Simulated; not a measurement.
**Vibrations at H_O in Ga2O3 (R-3c)**

Aim: the vibrational modes that H_O brings to Ga2O3 (R-3c) at charge +1. Model: a cell of 80 host atoms with 1 O taken out and 1 H put in, relaxed beforehand.

Main program and level: unnamed code; plane-wave PAW DFT, PBE; finite-displacement force constants among the atoms nearest to a defect, the others at rest; PAW set soft_1.

### Step 1. Set-up

The cell holds 80 atoms: 32 Ga, 47 O and 1 H. Cell: a = 10.798 Å, b = 10.798 Å, c = 10.798 Å, α = 55.9°, β = 55.9°, γ = 55.9°. It derives from Ga2O3 (space group R-3c). Nearest the centre at fractional (0.625, 0.277, 0.473): H48 at 0.27 Å, Ga1 at 2.01 Å, Ga42 at 2.02 Å, Ga53 at 2.24 Å, Ga54 at 2.25 Å, O19 at 2.59 Å, O80 at 2.59 Å, O15 at 2.71 Å. The cell carries charge +1.

The cell's shortest repeat is 10.1 Å.

### Step 2. Vibrational modes, charge +1

Displacing only the atoms next to the defect is far cheaper than the whole cell and serves for modes that stay there; each atom costs up to six self-consistent solves.

The 5 atoms nearest to the defect's light atom are displaced in turn, the others stay at rest.

phon.qp1/input.yaml

```yaml
crystal:
  lattice:
    - [5.05795089, 2.92020934, 9.08261601]
    - [-5.05795089, 2.92020934, 9.08261601]
    - [0.0, -5.84041858, 9.08261604]
  atoms:
    - { symbol: Ga, position: [0.42291524909, 0.43097997869, 0.42385234762] }
    - { symbol: Ga, position: [0.32151424957, 0.3207209634, 0.32107090913] }
[... 4 atom lines left out ...]
    - { symbol: O, position: [0.02849813256, 0.37369665682, 0.22449782273] }
[... 4 atom lines left out ...]
    - { symbol: Ga, position: [0.32312176129, 0.32236908772, 0.81958433408] }
    - { symbol: Ga, position: [0.07270152174, 0.07096611825, 0.57262621706] }
    - { symbol: Ga, position: [0.17794610296, 0.17725199663, 0.6789029507] }
    - { symbol: O, position: [0.37929262021, 0.22252128347, 0.52666123035] }
[... 3 atom lines left out ...]
    - { symbol: O, position: [0.47866728618, 0.12655987212, 0.76861703125] }
    - { symbol: O, position: [0.27926920392, 0.47252739883, 0.62251135986] }
[... 5 atom lines left out ...]
    - { symbol: O, position: [0.22214564487, 0.52538277917, 0.37617293544] }
[... 2 atom lines left out ...]
    - { symbol: O, position: [0.47350306097, 0.62484995955, 0.27660989376] }
[... 1 atom line left out ...]
    - { symbol: Ga, position: [0.42681764786, 0.92673155074, 0.93040395213] }
[... 3 atom lines left out ...]
    - { symbol: O, position: [0.37532583171, 0.72246217773, 0.52745513601] }
[... 5 atom lines left out ...]
    - { symbol: Ga, position: [0.92914061385, 0.42878696801, 0.42915329616] }
    - { symbol: Ga, position: [0.82771975642, 0.3260339235, 0.31888457599] }
[... 1 atom line left out ...]
    - { symbol: Ga, position: [0.67851249973, 0.17740891182, 0.17934133563] }
    - { symbol: O, position: [0.87531657003, 0.22241673261, 0.02740815229] }
    - { symbol: O, position: [0.72036554677, 0.03284704989, 0.37877169065] }
    - { symbol: O, position: [0.5271334025, 0.37482463144, 0.2239798457] }
    - { symbol: H, position: [0.62530283059, 0.30303504214, 0.44684213316] }
    - { symbol: O, position: [0.97135063163, 0.12737797745, 0.27734445096] }
    - { symbol: O, position: [0.77715104733, 0.47326700643, 0.12500881628] }
[... 2 atom lines left out ...]
    - { symbol: Ga, position: [0.56762636372, 0.05870751372, 0.58064273] }
    - { symbol: Ga, position: [0.68301118388, 0.16923183266, 0.69116912938] }
    - { symbol: O, position: [0.87135372505, 0.22319216155, 0.52736208038] }
    - { symbol: O, position: [0.72415144017, 0.02154508088, 0.88234634595] }
    - { symbol: O, position: [0.53027553968, 0.37110898683, 0.71701644604] }
[... 3 atom lines left out ...]
    - { symbol: Ga, position: [0.92751648501, 0.93029038109, 0.42750112265] }
[... 1 atom line left out ...]
    - { symbol: Ga, position: [0.57288357541, 0.57212087618, 0.07113544833] }
    - { symbol: Ga, position: [0.67776812388, 0.67874686767, 0.17774312982] }
[... 1 atom line left out ...]
    - { symbol: O, position: [0.72351708209, 0.52588753174, 0.37504020196] }
[... 5 atom lines left out ...]
    - { symbol: Ga, position: [0.82382959039, 0.81948186612, 0.82312216876] }
    - { symbol: Ga, position: [0.5721428885, 0.57051777214, 0.57246322865] }
[... 3 atom lines left out ...]
    - { symbol: O, position: [0.52650040771, 0.86752275101, 0.72832432696] }
[... 2 atom lines left out ...]
    - { symbol: O, position: [0.771983033, 0.98125681698, 0.62330675104] }
  host:
    repeats: [2, 2, 2]
    atoms:
      - { symbol: Ga, position: [0.85584135, 0.85584135, 0.85584135] }
      - { symbol: Ga, position: [0.64415865, 0.64415865, 0.64415865] }
      # ... 8 more atoms of the perfect host
total_charge: 1
basis:
  ecutwfc: 420
  xc_grid: 2
hamiltonian:
  xc: pbe
  pseudopotentials: { kind: paw, paw: { folder: soft_1 } }
kpoints:
  mp_grid: { grid: [1, 1, 1] }
scf:
  occupations: { method: fermi_dirac, width: 0.01 }
  max_iter: 80
output: {}
checkpoint:
  read: "../qp1.relax_smeared.run"
  write: "../phon.qp1.run"
  compress: false
  write_wavefunctions: false
  write_every: 100000
phonons:
  supercell: [1, 1, 1]
  displaced_sites: [0, 41, 47, 52, 53]
```

The run is started by

```sh
> dft run input.yaml --threads 4 --pin off --max-ram 7536MiB --backend cpu --events-out ev --progress --plain --runs-dir out
```

Numbers of over 12 decimals in the logs are rounded to 6 here.

What it wrote:

```text
[... repeated set-up lines and file paths are left out, and long positions are rounded to six places ...]
Engine: dft, aarch64-unknown-linux-gnu
Pseudopotentials: kind: paw
Pseudopotential: Ga, paw, valence charge 13, recommended cutoff 420 eV (normal), soft_1/Ga.paw
Pseudopotential: O, paw, valence charge 6, recommended cutoff 420 eV (normal), soft_1/O.paw
Pseudopotential: H, paw, valence charge 1, recommended cutoff 420 eV (normal), soft_1/H.paw
Functional definition: PBE
  parameter kappa = 0.804
  parameter beta = 0.066725
  exchange = pbe_x(kappa = kappa, mu = beta*pi^2/3)
  correlation = pbe_c(beta = beta)
Crystal: 80 atoms, lattice volume = 804.916 Å³
Basis set: ecut = 420 eV, 15679 PW (Γ), exchange–correlation on 150×150×150 points (8 copies of the dense FFT grid, shifted against one another)
Bands: 429, of which v1, the nominal top of the filled ones, is band 349 counted from 1 (348 counted from 0)
Symmetry: 1 space group operations
k-points: 1
Non-local potential: Ga, projectors of the file, l = 0: 2, l = 1: 2, l = 2: 3, l = 3: 1
Non-local potential: O, projectors of the file, l = 0: 2, l = 1: 2, l = 2: 1
Non-local potential: H, projectors of the file, l = 0: 2, l = 1: 1
PAW form: soft (Blöchl's): semilocal exchange-correlation on the pseudo side does not see the compensation charge
PAW one-centre angular grid: Ga, 590 points (default); XC on 64 Gauss nodes
PAW one-centre angular grid: O, 110 points (default); XC on 64 Gauss nodes
PAW one-centre angular grid: H, 110 points (default); XC on 64 Gauss nodes
Initial density: read from a saved state, or passed on in memory by an earlier SCF of this step, an earlier step, the calling program or the single point that the run made first
Stability of the state it starts from, as read at its close in the unpolarized treatment: not read negative (Ritz values of 1 − χ₀K, real part plus size of imaginary part, from 1.1 to 1.4, by its mixing steps under no symmetry)
Initial wavefunctions: those read from a saved state, or passed on in memory by an earlier step or the calling program
Functional: x = pbe(κ = 0.804, μ = 0.219515), c = pbe(β = 0.066725)
iter 1 solved again at ethr=1.03e-11 eV; its pass at ethr=3.10e-3 eV (dr2=7.21e-8 eV) is discarded
SCF iter   1: F=—  HF=-147776.127575 eV  |F-HF|=—  |Δ(HF+E_count)|=         —  Δρ=2.85e-6  dr2=7.21e-8  ethr=1.03e-11  ⟨swp⟩=1.0  Hψ=1193  notcnv=0
preconditioner: auto → Resta (q_TF=auto, 2.664 Å⁻¹)  ε∞=4.8  [insulator: Δε(μ)=2.703 eV  Ē_g=17.723 eV  σ=0.010 eV  W_gap=1.00  n_scr=276 (ndim 8)  ℏωp=34.6 eV  f_vac=0.018  D(μ)=0.00/eV (n_scr^D=0)  ε∞_Penn≈4.8]
SCF iter   2: F=—  HF=-147776.127575 eV  |F-HF|=—  |Δ(HF+E_count)|=   1.75e-9  Δρ=1.43e-6  dr2=2.20e-8  ethr=1.03e-11  ⟨swp⟩=2.0  Hψ=524  notcnv=0
SCF iter   3: F=—  HF=-147776.127575 eV  |F-HF|=—  |Δ(HF+E_count)|=   3.35e-9  Δρ=8.67e-7  dr2=8.31e-9  ethr=3.15e-12  ⟨swp⟩=3.0  Hψ=768  notcnv=0
SCF iter   4: F=—  HF=-147776.127575 eV  |F-HF|=—  |Δ(HF+E_count)|=   2.21e-9  Δρ=3.13e-7  dr2=6.30e-10  ethr=1.19e-12  ⟨swp⟩=2.0  Hψ=769  notcnv=0
SCF iter   5: F=-147776.127575 eV  HF=-147776.127575 eV  |F-HF|=5.82e-11  |Δ(HF+E_count)|=  2.91e-11  Δρ=9.09e-8  dr2=5.63e-11  ethr=1.00e-12  ⟨swp⟩=3.0  Hψ=1512  notcnv=0
SCF 1 converged in 5 iterations: F = -147776.127575 eV  dr2 = 5.63e-11
[...]
SCF 2 converged in 9 iterations: F = -147776.127551 eV  dr2 = 4.58e-12
[...]
SCF 3 converged in 5 iterations: F = -147776.127528 eV  dr2 = 4.39e-12
[...]
SCF 4 converged in 9 iterations: F = -147776.127516 eV  dr2 = 4.58e-12
[...]
SCF 5 converged in 5 iterations: F = -147776.127528 eV  dr2 = 3.47e-12
[...]
SCF 6 converged in 10 iterations: F = -147776.127529 eV  dr2 = 1.56e-12
[...]
SCF 7 converged in 5 iterations: F = -147776.127539 eV  dr2 = 3.96e-12
[...]
SCF 8 converged in 9 iterations: F = -147776.127525 eV  dr2 = 5.36e-12
[...]
SCF 9 converged in 5 iterations: F = -147776.127520 eV  dr2 = 6.00e-12
[...]
SCF 10 converged in 9 iterations: F = -147776.127513 eV  dr2 = 5.09e-12
[...]
SCF 11 converged in 5 iterations: F = -147776.127509 eV  dr2 = 4.13e-12
[...]
SCF 12 converged in 10 iterations: F = -147776.127538 eV  dr2 = 1.91e-12
[...]
SCF 13 converged in 6 iterations: F = -147776.127541 eV  dr2 = 6.82e-13
[...]
SCF 14 converged in 9 iterations: F = -147776.127562 eV  dr2 = 1.84e-12
[...]
SCF 27 converged in 5 iterations: F = -147776.127523 eV  dr2 = 3.82e-12
[...]
SCF 28 converged in 9 iterations: F = -147776.127523 eV  dr2 = 4.61e-12
[...]
SCF 29 converged in 5 iterations: F = -147776.127552 eV  dr2 = 4.33e-12
[...]
SCF 30 converged in 10 iterations: F = -147776.127540 eV  dr2 = 1.64e-12
[...]
SCF 31 converged in 5 iterations: F = -147776.127529 eV  dr2 = 4.12e-12
SCF converged after 5 iterations
Free energy (F): -147776.127575 eV
Harris-Foulkes:  -147776.127575 eV  (|F-HF|=5.82e-11)
Internal energy: -147776.127575 eV  (E = F + TS)
E sigma→0 (E₀):  -147776.127575 eV
Fermi energy:    9.747096 eV
--- Per-component energies (eV) ---
  E_band       = -398.921163
  E_kinetic    = 11513.638430
  E_local      = -52668.332537  (includes V_loc(G=0)·N_el)
  E_nonlocal   = -306.197343
  E_hartree    = 31364.976145
  E_xc         = -5334.503187
  E_vxc        = -6026.320108  (∫ρ·V_xc dr)
  E_paw        = -71711.311460  (= ΣΔE_a)
  E_vpaw       = -15641.689815  (= ΣTr[D̂ρ^β])
  E_aug_tail   = 0.028215  (compensation charges beyond the density's cutoff)
  E_ewald      = -60634.425838
  E_smearing   = -0.000000  (= −TS)
  E_closure    = 0.000000  (closes the sum)
  E_deformation_potential = 17.804944  (in the stress; not in F)
  Σ components = -147776.127575   (vs F -147776.127575, Δ=0.00e0)
--- Forces (eV/Å), atoms counted from 1 ---
  atom   1  Ga     0.00453534    -0.00237699    -0.00196965
  atom   2  Ga     0.00122107    -0.00084017    -0.00187259
  [... 12 atoms left out ...]
  atom  15  O     -0.00079020     0.00076133     0.00145493
  [... 3 atoms left out ...]
  atom  19  O     -0.00077780     0.00221672     0.00053264
  [... 22 atoms left out ...]
  atom  42  Ga     0.00073352    -0.00567623     0.00222836
  [... 3 atoms left out ...]
  atom  46  O     -0.00071301     0.00013349     0.00065676
  [... 1 atom left out ...]
  atom  48  H     -0.00164264     0.00349122     0.00043554
  [... 4 atoms left out ...]
  atom  53  Ga     0.00104830     0.00081341    -0.00064156
  atom  54  Ga    -0.00044972    -0.00050329     0.00057542
  atom  55  O     -0.00155459     0.00213585    -0.00089625
  [... 24 atoms left out ...]
  atom  80  O     -0.00166724     0.00117172    -0.00070814
  max |Σ_I F_I| component: 2.68e-6 eV/Å
--- Band table (eV) ---
  k-point 0: bands = ["-10.1566", "-9.4057", "-9.3691", "-9.3630", [... 421 left out ...] "20.0689", "20.1175", "20.1315", "20.1535"]
--- Phonons: 30 displaced members + reference (amplitude 0.0025 Å, Σ member SCF iterations 213) ---
  symmetry images taken by strict's conditions (phonons.symmetry_images: auto; settled by no image being taken that strict refuses)
  force constants formed among 5 of 80 sites (Ga 0, Ga 41, H 47, Ga 52, Ga 53); the other 75 at rest. The modes move the named sites alone.
  the frequencies, the zero-point energy and the sums are of the block with the acoustic sum rule laid on its rows. Row sums over every site: 5.6e-4 eV/Å² at the most
  transpose residual: 1.0e-4 eV/Å²
  largest component of a force at the reference: 5.7e-3 eV/Å on a named site, 3.0e-3 eV/Å on a site at rest
  frequencies among the named sites at Γ of the cell (cm⁻¹): 160.11 174.67 205.54 218.06 227.44 247.04 249.28 250.26 265.50 273.08 284.10 292.06 757.54 872.19 1015.12
  unstable modes among the named sites: 0
  frequencies as built, with no sum rule (cm⁻¹): 160.10 174.67 205.54 218.06 227.44 247.04 249.28 250.25 265.50 273.08 284.09 292.06 757.54 872.18 1015.07
  zero-point energy: 0.340461 eV/cell   skipped modes (ω ≤ 0): 0
  not written: the harmonic force-constant file, the file of eigenvectors (these modes' are written with the force constants), the density of states and the dispersion, which are of every site
```

Run time: 4.2 min. Hardware: 4 threads of Arm Neoverse V2, shared host; peak memory 1.4 GiB; 16 min of CPU time.

The column dr2 measures how far the density is from self-consistency, as an energy; F and HF (Harris–Foulkes) agree once it is small.

Frequencies (cm⁻¹): 160, 175, 206, 218, 227, 247, 249, 250, 266, 273, 284, 292, 758, 872, 1015.

The highest modes, neighbours within 0.3 cm⁻¹ together, with the atoms that hold the largest share of the mass-weighted motion:

| mode (cm⁻¹) | modes | mostly on | share |
| --- | --- | --- | --- |
| 1015 | 1 | H48 | 1.00 |
| 872 | 1 | H48 | 1.00 |
| 758 | 1 | H48 | 1.00 |
| 292 | 1 | 4 Ga atoms | 1.00 |
| 284 | 1 | 2 Ga atoms | 0.95 |
| 273 | 1 | 4 Ga atoms | 1.00 |
| 266 | 1 | 4 Ga atoms | 1.00 |
| 250 | 1 | 4 Ga atoms | 1.00 |
| 249 | 1 | 4 Ga atoms | 1.00 |
| 247 | 1 | 4 Ga atoms | 1.00 |
| 227 | 1 | 4 Ga atoms | 1.00 |
| 218 | 1 | 4 Ga atoms | 1.00 |

Displacements in the mode at 1015 cm⁻¹, the longest set to 1:

| atom | x | y | z |
| --- | --- | --- | --- |
| H48 | 0.62 | 0.36 | 0.70 |

The same force constants with one atom's mass changed (harmonic; one of equivalent atoms and modes; a selection: the three modes with most weight on each atom were tried, and rows pass where the shift fits the atom's share). 0.113 u is the muon, whose zero-point motion makes the harmonic value poor.

| atom | mass (u) | new mass (u) | mode (cm⁻¹) | with the new mass (cm⁻¹) | old over new |
| --- | --- | --- | --- | --- | --- |
| H48 | 1.008 | 0.113 | 1015 | 3025 | 0.336 |
| H48 | 1.008 | 0.113 | 872 | 2596 | 0.336 |
| H48 | 1.008 | 0.113 | 758 | 2256 | 0.336 |
| H48 | 1.008 | 2.014 | 1015 | 719 | 1.412 |
| H48 | 1.008 | 2.014 | 872 | 618 | 1.411 |
| H48 | 1.008 | 2.014 | 758 | 537 | 1.411 |
| H48 | 1.008 | 3.016 | 1015 | 588 | 1.727 |
| H48 | 1.008 | 3.016 | 872 | 506 | 1.722 |
| H48 | 1.008 | 3.016 | 758 | 440 | 1.723 |

### Step 3. Results

| Quantity | Value |
| --- | --- |
| atoms displaced | 5 |
| highest modes | 1015, 872, 758, 292 cm⁻¹ |
| highest mode lies on | H48, share 1.00 |

What this shows: The highest mode among the displaced atoms lies at 1015 cm⁻¹, with a share of 1.00 on H48. More than 3 % above the host's highest zone-centre mode (653 cm⁻¹, from a linear-response run of the host's unit cell, which may be at another functional or a lower cutoff, so it is good to some per cent) lie 1015 cm⁻¹ (H48), 872 cm⁻¹ (H48), 758 cm⁻¹ (H48). A mode above the host's spectrum can't spread into the crystal, and holding atoms can only lower the highest mode, so that one is local unless the host has higher modes off the zone centre. In the relaxed cell the nearest neighbours of H48 are Ga1 at 1.89 Å, Ga42 at 1.89 Å and Ga53 at 2.45 Å. Deuterium moves the 1015 cm⁻¹ mode to 719 cm⁻¹, a ratio of 1.412 against √2 = 1.414 for a hydrogen on a fixed wall. Limits: harmonic modes at zero temperature, the far atoms held, one cell of 80 atoms sampled at the zone centre, and PBE's own bond lengths, which move frequencies by a few per cent.

[Logs are printed without paths, hosts, clocks, repeated set-up lines and the standing remarks that a program may print on its own settings, such as how far it seeks lower states.]

[Hosts, paths, dates, database ids (printed as entryN), source tags and the programs' standing remarks are cut or masked in the printed files.]

[For some hosts the program warned that the k-mesh of the response run may be too coarse for force constants and the static dielectric constant; such warnings are not shown here.]
